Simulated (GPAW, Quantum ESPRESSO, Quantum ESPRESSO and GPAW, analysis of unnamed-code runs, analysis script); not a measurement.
# Do two programs agree on Li_Al in Al2O3 (R-3c)? (Quantum ESPRESSO and GPAW)

Aim: the levels of Li_Al in Al2O3 (R-3c) from two independent programs, on the same model: a cell of 80 host atoms with 1 Al taken out and 1 Li put in. One script applies the same correction to both.

Method: two programs on one cell, in Quantum ESPRESSO and GPAW.

### Step 1. The structure

The cell holds 80 atoms: 31 Al, 1 Li and 48 O. Its edges and angles: a = 10.292 Å, b = 10.292 Å, c = 10.292 Å, α = 55.4°, β = 55.4°, γ = 55.4°. It derives from Al2O3 (space group R-3c). Nearest the centre at fractional (0.426, 0.426, 0.426): Li2 at 0.00 Å, O49 at 1.86 Å, O20 at 1.86 Å, O26 at 1.86 Å, O25 at 1.98 Å, O18 at 1.98 Å, O47 at 1.98 Å, Al1 at 2.66 Å.

Coordinates:

```xyz
80
Lattice="4.7800 2.7597 8.6863 -4.7800 2.7597 8.6863 0.0000 -5.5194 8.6863" Properties=species:S:1:pos:R:3 pbc="T T T"
Al    0.0000    0.0000    8.4418
Li    0.0000    0.0000   11.1023
Al    0.0000    0.0000    1.9271
Al    0.0000    0.0000    4.5876
O     0.9281   -1.3799    5.4289
O     1.6590    0.1138    7.6005
O    -1.6590   -0.1138    5.4289
O     0.7310    1.4937    5.4289
O    -0.7310   -1.4937    7.6005
O    -0.9281    1.3799    7.6005
Al    0.0000   -2.7597   12.7850
Al    0.0000   -2.7597   15.4455
Al    0.0000   -2.7597    6.2703
Al    0.0000   -2.7597    8.9307
O     0.9281   -4.1396    9.7721
O     1.6590   -2.6459   11.9436
O    -1.6590   -2.8735    9.7721
O     0.7310   -1.2661    9.7721
O    -0.7310   -4.2534   11.9436
O    -0.9281   -1.3799   11.9436
Al   -2.3900    1.3799   12.7850
Al   -2.3900    1.3799   15.4455
Al   -2.3900    1.3799    6.2703
Al   -2.3900    1.3799    8.9307
O    -1.4619    0.0000    9.7721
O    -0.7310    1.4937   11.9436
O    -4.0490    1.2661    9.7721
O    -1.6590    2.8735    9.7721
O    -3.1210   -0.1138   11.9436
O    -3.3181    2.7597   11.9436
Al   -2.3900   -1.3799   17.1281
Al   -2.3900   -1.3799   19.7886
Al   -2.3900   -1.3799   10.6134
Al   -2.3900   -1.3799   13.2739
O    -1.4619   -2.7597   14.1152
O    -0.7310   -1.2661   16.2868
O    -4.0490   -1.4937   14.1152
O    -1.6590    0.1138   14.1152
O    -3.1210   -2.8735   16.2868
O    -3.3181    0.0000   16.2868
Al    2.3900    1.3799   12.7850
Al    2.3900    1.3799   15.4455
Al    2.3900    1.3799    6.2703
Al    2.3900    1.3799    8.9307
O     3.3181    0.0000    9.7721
O     4.0490    1.4937   11.9436
O     0.7310    1.2661    9.7721
O     3.1210    2.8735    9.7721
O     1.6590   -0.1138   11.9436
O     1.4619    2.7597   11.9436
Al    2.3900   -1.3799   17.1281
Al    2.3900   -1.3799   19.7886
Al    2.3900   -1.3799   10.6134
Al    2.3900   -1.3799   13.2739
O     3.3181   -2.7597   14.1152
O     4.0490   -1.2661   16.2868
O     0.7310   -1.4937   14.1152
O     3.1210    0.1138   14.1152
O     1.6590   -2.8735   16.2868
O     1.4619    0.0000   16.2868
Al    0.0000    2.7597   17.1281
Al    0.0000    2.7597   19.7886
Al    0.0000    2.7597   10.6134
Al    0.0000    2.7597   13.2739
O     0.9281    1.3799   14.1152
O     1.6590    2.8735   16.2868
O    -1.6590    2.6459   14.1152
O     0.7310    4.2534   14.1152
O    -0.7310    1.2661   16.2868
O    -0.9281    4.1396   16.2868
Al    0.0000    0.0000   21.4713
Al    0.0000    0.0000   24.1317
Al    0.0000    0.0000   14.9565
Al    0.0000    0.0000   17.6170
O     0.9281   -1.3799   18.4584
O     1.6590    0.1138   20.6299
O    -1.6590   -0.1138   18.4584
O     0.7310    1.4937   18.4584
O    -0.7310   -1.4937   20.6299
O    -0.9281    1.3799   20.6299
```

Known beforehand: the electronic dielectric constant, (3.30, 3.30, 3.26) along x, y and z, and the static one, (9.71, 9.71, 11.85) along x, y and z, from a response run on this crystal (DFPT, PBEsol, ph.x of Quantum ESPRESSO) at that run's own cell.

The cell's shortest repeat is 9.6 Å.

### Step 2. Quantum ESPRESSO: the charge states

Each charge needs its own total energy at its own relaxed structure. The first state starts from small random displacements of the atoms near the defect, and the others from the structure of a charge already relaxed. A uniform background keeps charged cells neutral.

Method: Quantum ESPRESSO plane-wave DFT, PBEsol, GBRV 1.5 PBEsol potentials. One state in full; the table below says how the others differ.

Input file pw.in:

```
&CONTROL
  calculation = 'relax'
  prefix = 'pwscf'
  outdir = './tmp'
  pseudo_dir = './pseudo'
  tprnfor = .true.
  disk_io = 'low'
  nstep = 70
  forc_conv_thr = 0.00097
  etot_conv_thr = 0.0001
/
&SYSTEM
  ibrav = 0
  nat = 80
  ntyp = 3
  ecutwfc = 40
  ecutrho = 324
  nbnd = 197
  occupations = 'fixed'
  tot_charge = -2
  nosym = .true.
/
&ELECTRONS
  conv_thr = 8d-08
  electron_maxstep = 100
  mixing_beta = 0.5
/
&IONS
  ion_dynamics = 'bfgs'
/
ATOMIC_SPECIES
Al    26.9815 al_pbesol_v1.uspp.F.UPF
Li     6.9400 li_pbesol_v1.4.uspp.F.UPF
O     15.9990 o_pbesol_v1.2.uspp.F.UPF
CELL_PARAMETERS angstrom
   4.7799813494    2.7597235716    8.6862846280
  -4.7799813494    2.7597235716    8.6862846280
   0.0000000000   -5.5194471434    8.6862846280
ATOMIC_POSITIONS crystal
Al     0.3258529267    0.3177296770    0.3272793068
Li     0.4276470422    0.4310730923    0.4231953368
[... 15 atom lines left out ...]
O      0.3754118046    0.2193150571    0.5336038366
[... 1 atom line left out ...]
O      0.2774446949    0.4669619562    0.6303103669
[... 4 atom lines left out ...]
O      0.2181517696    0.5271152600    0.3743478243
O      0.4711278109    0.6202380801    0.2834990808
[... 6 atom lines left out ...]
Al     0.0677765839    0.5754894941    0.5775118210
[... 7 atom lines left out ...]
Al     0.8178546438    0.3246041555    0.3267294364
[... 5 atom lines left out ...]
O      0.5316474406    0.3766946610    0.2159683315
[... 1 atom line left out ...]
O      0.6256327408    0.2828783887    0.4711737038
[... 3 atom lines left out ...]
Al     0.5677213098    0.0751690006    0.5770154063
[... 9 atom lines left out ...]
Al     0.5722287070    0.5781336329    0.0762019554
[... 16 atom lines left out ...]
O      0.7779218274    0.9720781726    0.6250000000
K_POINTS crystal
1
0.25 0.25 0.25 1.0
```

Input file pp_potential.in:

```
&INPUTPP
  prefix = 'pwscf'
  outdir = './tmp'
  filplot = 'potential.dat'
  plot_num = 11
/
&PLOT
  nfile = 1
  filepp(1) = 'potential.dat'
  iflag = 3
  output_format = 6
  fileout = 'potential.cube'
/
```

The run is started by

```sh
$ OMP_NUM_THREADS=1 mpirun -n 4 pw.x -in pw.in > pw.out
$ OMP_NUM_THREADS=1 mpirun -n 4 pp.x -in pp_potential.in > pp_potential.out
```

The program printed:

```text
[shortened: banners, details of potentials and solvers, and blank lines are left out]
     one sub-group per band group will be used
     scalapack distributed-memory algorithm (size of sub-group:  2*  2 procs)
     bravais-lattice index     =            0
     lattice parameter (alat)  =      19.4482  a.u.
     unit-cell volume          =    4639.5269 (a.u.)^3
     number of atoms/cell      =           80
     number of atomic types    =            3
     number of electrons       =       386.00
     number of Kohn-Sham states=          197
     kinetic-energy cutoff     =      40.0000  Ry
     charge density cutoff     =     324.0000  Ry
     scf convergence threshold =      8.0E-08
     mixing beta               =       0.5000
     number of iterations used =            8  plain     mixing
     energy convergence thresh.=      1.0E-04
     force convergence thresh. =      9.7E-04
     Exchange-correlation= SLA  PW   PSX  PSC
                           (   1   4  10   8   0   0   0)
[...]
total energy              =   -1777.32310590 Ry
     estimated scf accuracy    <          2.2E-09 Ry
     iteration #  6     ecut=    40.00 Ry     beta= 0.50
[...]
k = 0.0000 0.0000 0.2962 ( 19818 PWs)   bands (ev):
   -33.2987 -11.7843 -11.2564 -10.8458 -10.8315 -10.8217 -10.7209 -10.7198
[...]
highest occupied, lowest unoccupied level (ev):     7.6477   13.6365
!    total energy              =   -1777.32310590 Ry
     estimated scf accuracy    <          7.8E-11 Ry
[...]
convergence has been achieved in   6 iterations
     Forces acting on atoms (cartesian axes, Ry/au):
     atom    1 type  1   force =     0.00029577   -0.00019205    0.00058134
[...]
Total force =     0.004162     Total SCF correction =     0.000018
[...]
bfgs converged in  12 scf cycles and  11 bfgs steps
[...]
End of BFGS Geometry Optimization
     Final energy             =   -1777.3231058965 Ry
[...]
ATOMIC_POSITIONS (crystal)
Al               0.3287455399        0.3296725283        0.3297623465
[...]
JOB DONE.
```

Run time: 10 min. Hardware: 4 MPI ranks of Arm Neoverse V2, shared host; peak memory 2.4 GiB; 40 min of CPU time.

The runs, on 4 MPI ranks of Arm Neoverse V2, shared host:

```tsv
charge	moment held (μB)	k-points	occupations	outcome	force calls	largest force component (eV/Å)	time
−2	no spin	one point at (¼, ¼, ¼)	fixed	converged	12	0.024	10 min
0	no spin	one point at (¼, ¼, ¼)	fixed	converged	11	0.020	19 min
−1	1	one point at (¼, ¼, ¼)	fixed	converged	10	0.021	23 min
0	2	one point at (¼, ¼, ¼)	fixed	converged	9	0.019	23 min
```

### Step 3. GPAW: the charge states

Each charge needs its own total energy at its own relaxed structure. GPAW starts from the structures that Quantum ESPRESSO relaxed in the same cell. A uniform background keeps charged cells neutral.

Method: GPAW plane-wave PAW DFT, PBEsol. One state in full; the table below says how the others differ.

Input file run.py:

```python
import numpy as np
from ase.io import read, write
from ase.parallel import parprint, world
from gpaw import GPAW, PW
from gpaw import setup_paths
from ase.optimize import BFGS

setup_paths.insert(0, '.')
atoms = read('POSCAR')
calc = GPAW(mode=PW(550),
            xc='PBEsol',
            kpts=[[0.25, 0.25, 0.25]],
            charge=-2,
            occupations={'name': 'fermi-dirac', 'width': 0.001},
            nbands=200,
            convergence={'density': 1e-05, 'forces': 0.001},
            maxiter=150,
            symmetry='off',
            txt='gpaw.txt')
atoms.calc = calc
opt = BFGS(atoms, trajectory='relax.traj', logfile='-')
done = opt.run(fmax=0.025, steps=80)
parprint('Converged:', done)
energy = atoms.get_potential_energy()
forces = atoms.get_forces()
parprint(f'Energy: {energy:.6f} eV, largest force {np.linalg.norm(forces, axis=1).max():.4f} eV/A')
calc.write('gs.gpw')
write('final.xyz', atoms)
for s in range(calc.get_number_of_spins()):
    parprint('Levels (eV), spin', s, calc.get_eigenvalues(kpt=0, spin=s)[-16:].round(3))
field = calc.get_electrostatic_potential()
if world.rank == 0:
    np.save('potential.npy', field)
field = calc.get_pseudo_density()
if world.rank == 0:
    np.save('density.npy', field)
```

Input file POSCAR:

```
Al Li Al O  Al O  Al O  Al O  Al O  Al O  Al O  Al O 
 1.0000000000000000
     4.7799813493931840    2.7597235716810609    8.6862846279751231
    -4.7799813493931840    2.7597235716810609    8.6862846279751231
     0.0000000000000000   -5.5194471433621226    8.6862846279751231
 Al  Li  Al  O   Al  O   Al  O   Al  O   Al  O   Al  O   Al  O   Al  O  
   1   1   2   6   4   6   4   6   4   6   4   6   4   6   4   6   4   6
Direct
  0.3287455398529434  0.3296725282987569  0.3297623465247784
  0.4307598676217382  0.4317475369234084  0.4321489003752588
[... 15 atom lines left out ...]
  0.3713050594237306  0.2128120120085687  0.5319112535400187
[... 1 atom line left out ...]
  0.2664003675534145  0.4765099165723102  0.6361127359845196
[... 4 atom lines left out ...]
  0.2120928827070358  0.5318616866941036  0.3722105469041213
  0.4756350175083660  0.6358769847653049  0.2674699153622469
[... 6 atom lines left out ...]
  0.0854091969700034  0.5684224512573596  0.5692427145145511
[... 7 atom lines left out ...]
  0.8200898584777905  0.3231209291397557  0.3262436356753157
[... 5 atom lines left out ...]
  0.5308919319733116  0.3720358157316685  0.2131404872402477
[... 1 atom line left out ...]
  0.6350636647997483  0.2672294701544041  0.4767387566222517
[... 3 atom lines left out ...]
  0.5682994915853518  0.0861462789066116  0.5685661854807124
[... 9 atom lines left out ...]
  0.5675640535392188  0.5689897765899908  0.0864784405329170
[... 16 atom lines left out ...]
  0.7797747802639636  0.9681852570024045  0.6273359785023611
```

The run is started by

```sh
$ gpaw-setup -f PBEsol Al Li O
$ OMP_NUM_THREADS=1 mpirun -n 4 gpaw python run.py > stdout
```

The program printed:

```text
[shortened: banners, details of potentials and solvers, and blank lines are left out]
Input parameters:
  mode=PW(ecut=550.0),
  charge=-2,
  convergence={'density': 1e-05, 'forces': 0.001},
  kpts=KPoints(kpts=array([[0.25, 0.25, 0.25]])),
  maxiter=150,
  nbands=200,
  occupations=Occupations(name='fermi-dirac', width=0.001),
  symmetry=Symmetry(point_group=False, time_reversal=False),
  xc=XC(name='PBEsol')
Atoms  # Å, Bohr magnetons
|    | symbol |         x |         y |         z |    initial magnetic moments |
|  0 |     Al | -0.004431 | -0.003054 |  8.583616 | ( 0.0000,  0.0000,  0.0000) |
[...]
Unit cell  # Å
| periodic |         x |         y |        z |   lengths |    angles |
|      yes |  4.779981 |  2.759724 | 8.686285 | 10.291542 | 55.350205 |
|      yes | -4.779981 |  2.759724 | 8.686285 | 10.291542 | 55.350205 |
|      yes |  0.000000 | -5.519447 | 8.686285 | 10.291542 | 55.350204 |
Number of symmetries: 1
[...]
Fermi level: 7.590
[...]
| band index |      eig [eV] | occ [0-2] |
|          0 |       -13.223 |     2.000 |
[...]
Gap: 5.994 eV
[...]
Forces  # eV/Ang
|        x |        y |        z |
|  0.00761 | -0.00497 | -0.02997 |  # Al   0
[...]
SCF iterations
|iter     | |      energy | eigst |  dens |force |
[...]
Converged in 7 steps
[...]
Energy contributions relative to reference atoms: (reference = -302125.408356)
Energy contributions:
  Kinetic:         675.103287
  Coulomb:        -555.666986
  Zero:              4.571499
  External:          0.000000
  Xc:             -728.881073
  Entropy:          -0.000000
[...]
Free energy:    -604.873273
  Extrapolated:   -604.873273
[...]
Fermi level: 7.590
[...]
| band index |      eig [eV] | occ [0-2] |
|          0 |       -13.228 |     2.000 |
[...]
Gap: 5.978 eV
[...]
Forces  # eV/Ang
|        x |        y |        z |
|  0.00154 |  0.00100 |  0.00957 |  # Al   0
[key lines of the parts left out:]
dipole moment: (-1.606046, -1.386400, -31.213795)  # |e|*Ang
```

The runs, on 4 MPI ranks of Arm Neoverse V2, shared host:

```tsv
charge	moment held (μB)	k-points	occupations	outcome	force calls	largest force component (eV/Å)
−2	no spin	one point at (¼, ¼, ¼)	0.001 eV wide	converged	4	0.013
0	no spin	one point at (¼, ¼, ¼)	0.001 eV wide	converged	6	0.025
−1	1	one point at (¼, ¼, ¼)	0.001 eV wide	converged	7	0.022
0	2	one point at (¼, ¼, ¼)	0.001 eV wide	converged	4	0.022
```

### Step 4. Corrections

A charged cell interacts with its periodic copies and the background. The energy of a point charge, screened by the host's static dielectric constant, removes the leading part. The potential at far atoms (Gaussian weight of 0.7 Å), less the host's and less the model's, gives a shift, which enters times the charge. Each program has its own host run, band edges and elemental references.

Quantum ESPRESSO, by state, in eV:

```tsv
charge	moment (μB)	energy over the host, electrons at the valence top	point-charge term	shift at far sites	its spread	correction
−2	0	-97.532	0.908	-0.138	0.043	1.185
0	0	-97.588	0.000	-0.248	0.025	0.000
−1	1	-97.679	0.227	-0.186	0.022	0.413
0	2	-97.693	0.000	-0.244	0.031	0.000
```

GPAW, by state, in eV:

```tsv
charge	moment (μB)	energy over the host, electrons at the valence top	point-charge term	shift at far sites	its spread	correction
−2	0	9.427	0.908	-0.143	0.043	1.195
0	0	9.372	0.000	-0.250	0.025	0.000
−1	1	9.280	0.227	-0.187	0.023	0.415
0	2	9.268	0.000	-0.249	0.032	0.000
```

### Step 5. Side by side

Gap and levels in eV, each from its own valence top; in brackets without the correction:

```tsv
program	gap	(0/−1)	(−1/−2)
Quantum ESPRESSO	5.988	0.427 (0.014)	0.919 (0.147)
GPAW	5.977	0.426 (0.012)	0.927 (0.147)
```

Formation energies in eV, Fermi level at the valence top, the exchanged atoms taken from or given to their elements:

```tsv
charge	Quantum ESPRESSO	GPAW	difference
0	7.144	7.132	-0.012
−1	7.571	7.559	-0.012
−2	8.490	8.485	-0.005
```

### Step 6. Outcome

```json
{
  "difference in the gap": "0.011 eV",
  "largest difference in a level": "0.008 eV",
  "largest difference in a formation energy": "0.012 eV"
}
```

The corrected levels differ by at most 0.008 eV, at (−1/−2), the gaps by 0.011 eV and the formation energies by 0.012 eV. Quantum ESPRESSO gives (0/−1) at 0.43 and (−1/−2) at 0.92 eV above the valence top, in a gap of 5.99 eV (charges −2 to 0 were run). GPAW gives (0/−1) at 0.43 and (−1/−2) at 0.93 eV above the valence top, in a gap of 5.98 eV (charges −2 to 0 were run). From the first structures the second relaxations gained at most 0.003 eV. The remarks that follow take the numbers of Quantum ESPRESSO. Under Al-rich conditions the lowest formation energy of the charges run is negative for Fermi levels from 4.25 to 5.99 eV. Under O-rich conditions the lowest formation energy of the charges run is negative for Fermi levels from 0.00 to 5.99 eV. The foreign element is taken from its own standard phase; compounds that it forms with the host's elements would lower its chemical potential, for oxides and fluorides by several eV, and raise these energies as much. Where the chemical potentials rest on the O2 molecule, as in the limit rich in that element, it is taken at 0 K, with no correction of the binding and no zero-point energy. Core time for the states listed: 5 h with Quantum ESPRESSO, the first from displaced ideal sites and the others chained to it, on shared hosts. Agreement tests the programs, not the model: both share the functional, the cell, the sampling and the correction. Keep in mind: one k-point off the zone centre stands for the whole zone; PBEsol makes the gap too small and tends to spread out bound carriers.

[Logs are printed without paths, hosts, clocks, repeated set-up lines and the standing remarks that a program may print on its own settings, such as how far it seeks lower states.]

[Hosts, paths, dates, database ids (printed as entryN), source tags and the programs' standing remarks are cut or masked in the printed files.]

[Where a table of states has a column of steps, it counts the stored structures, which are thinned; the runs took as many ionic steps or more.]

[For some hosts the program warned that the k-mesh of the response run may be too coarse for force constants and the static dielectric constant; such warnings are not shown here.]

[This study's Quantum ESPRESSO runs used version 7.5.]
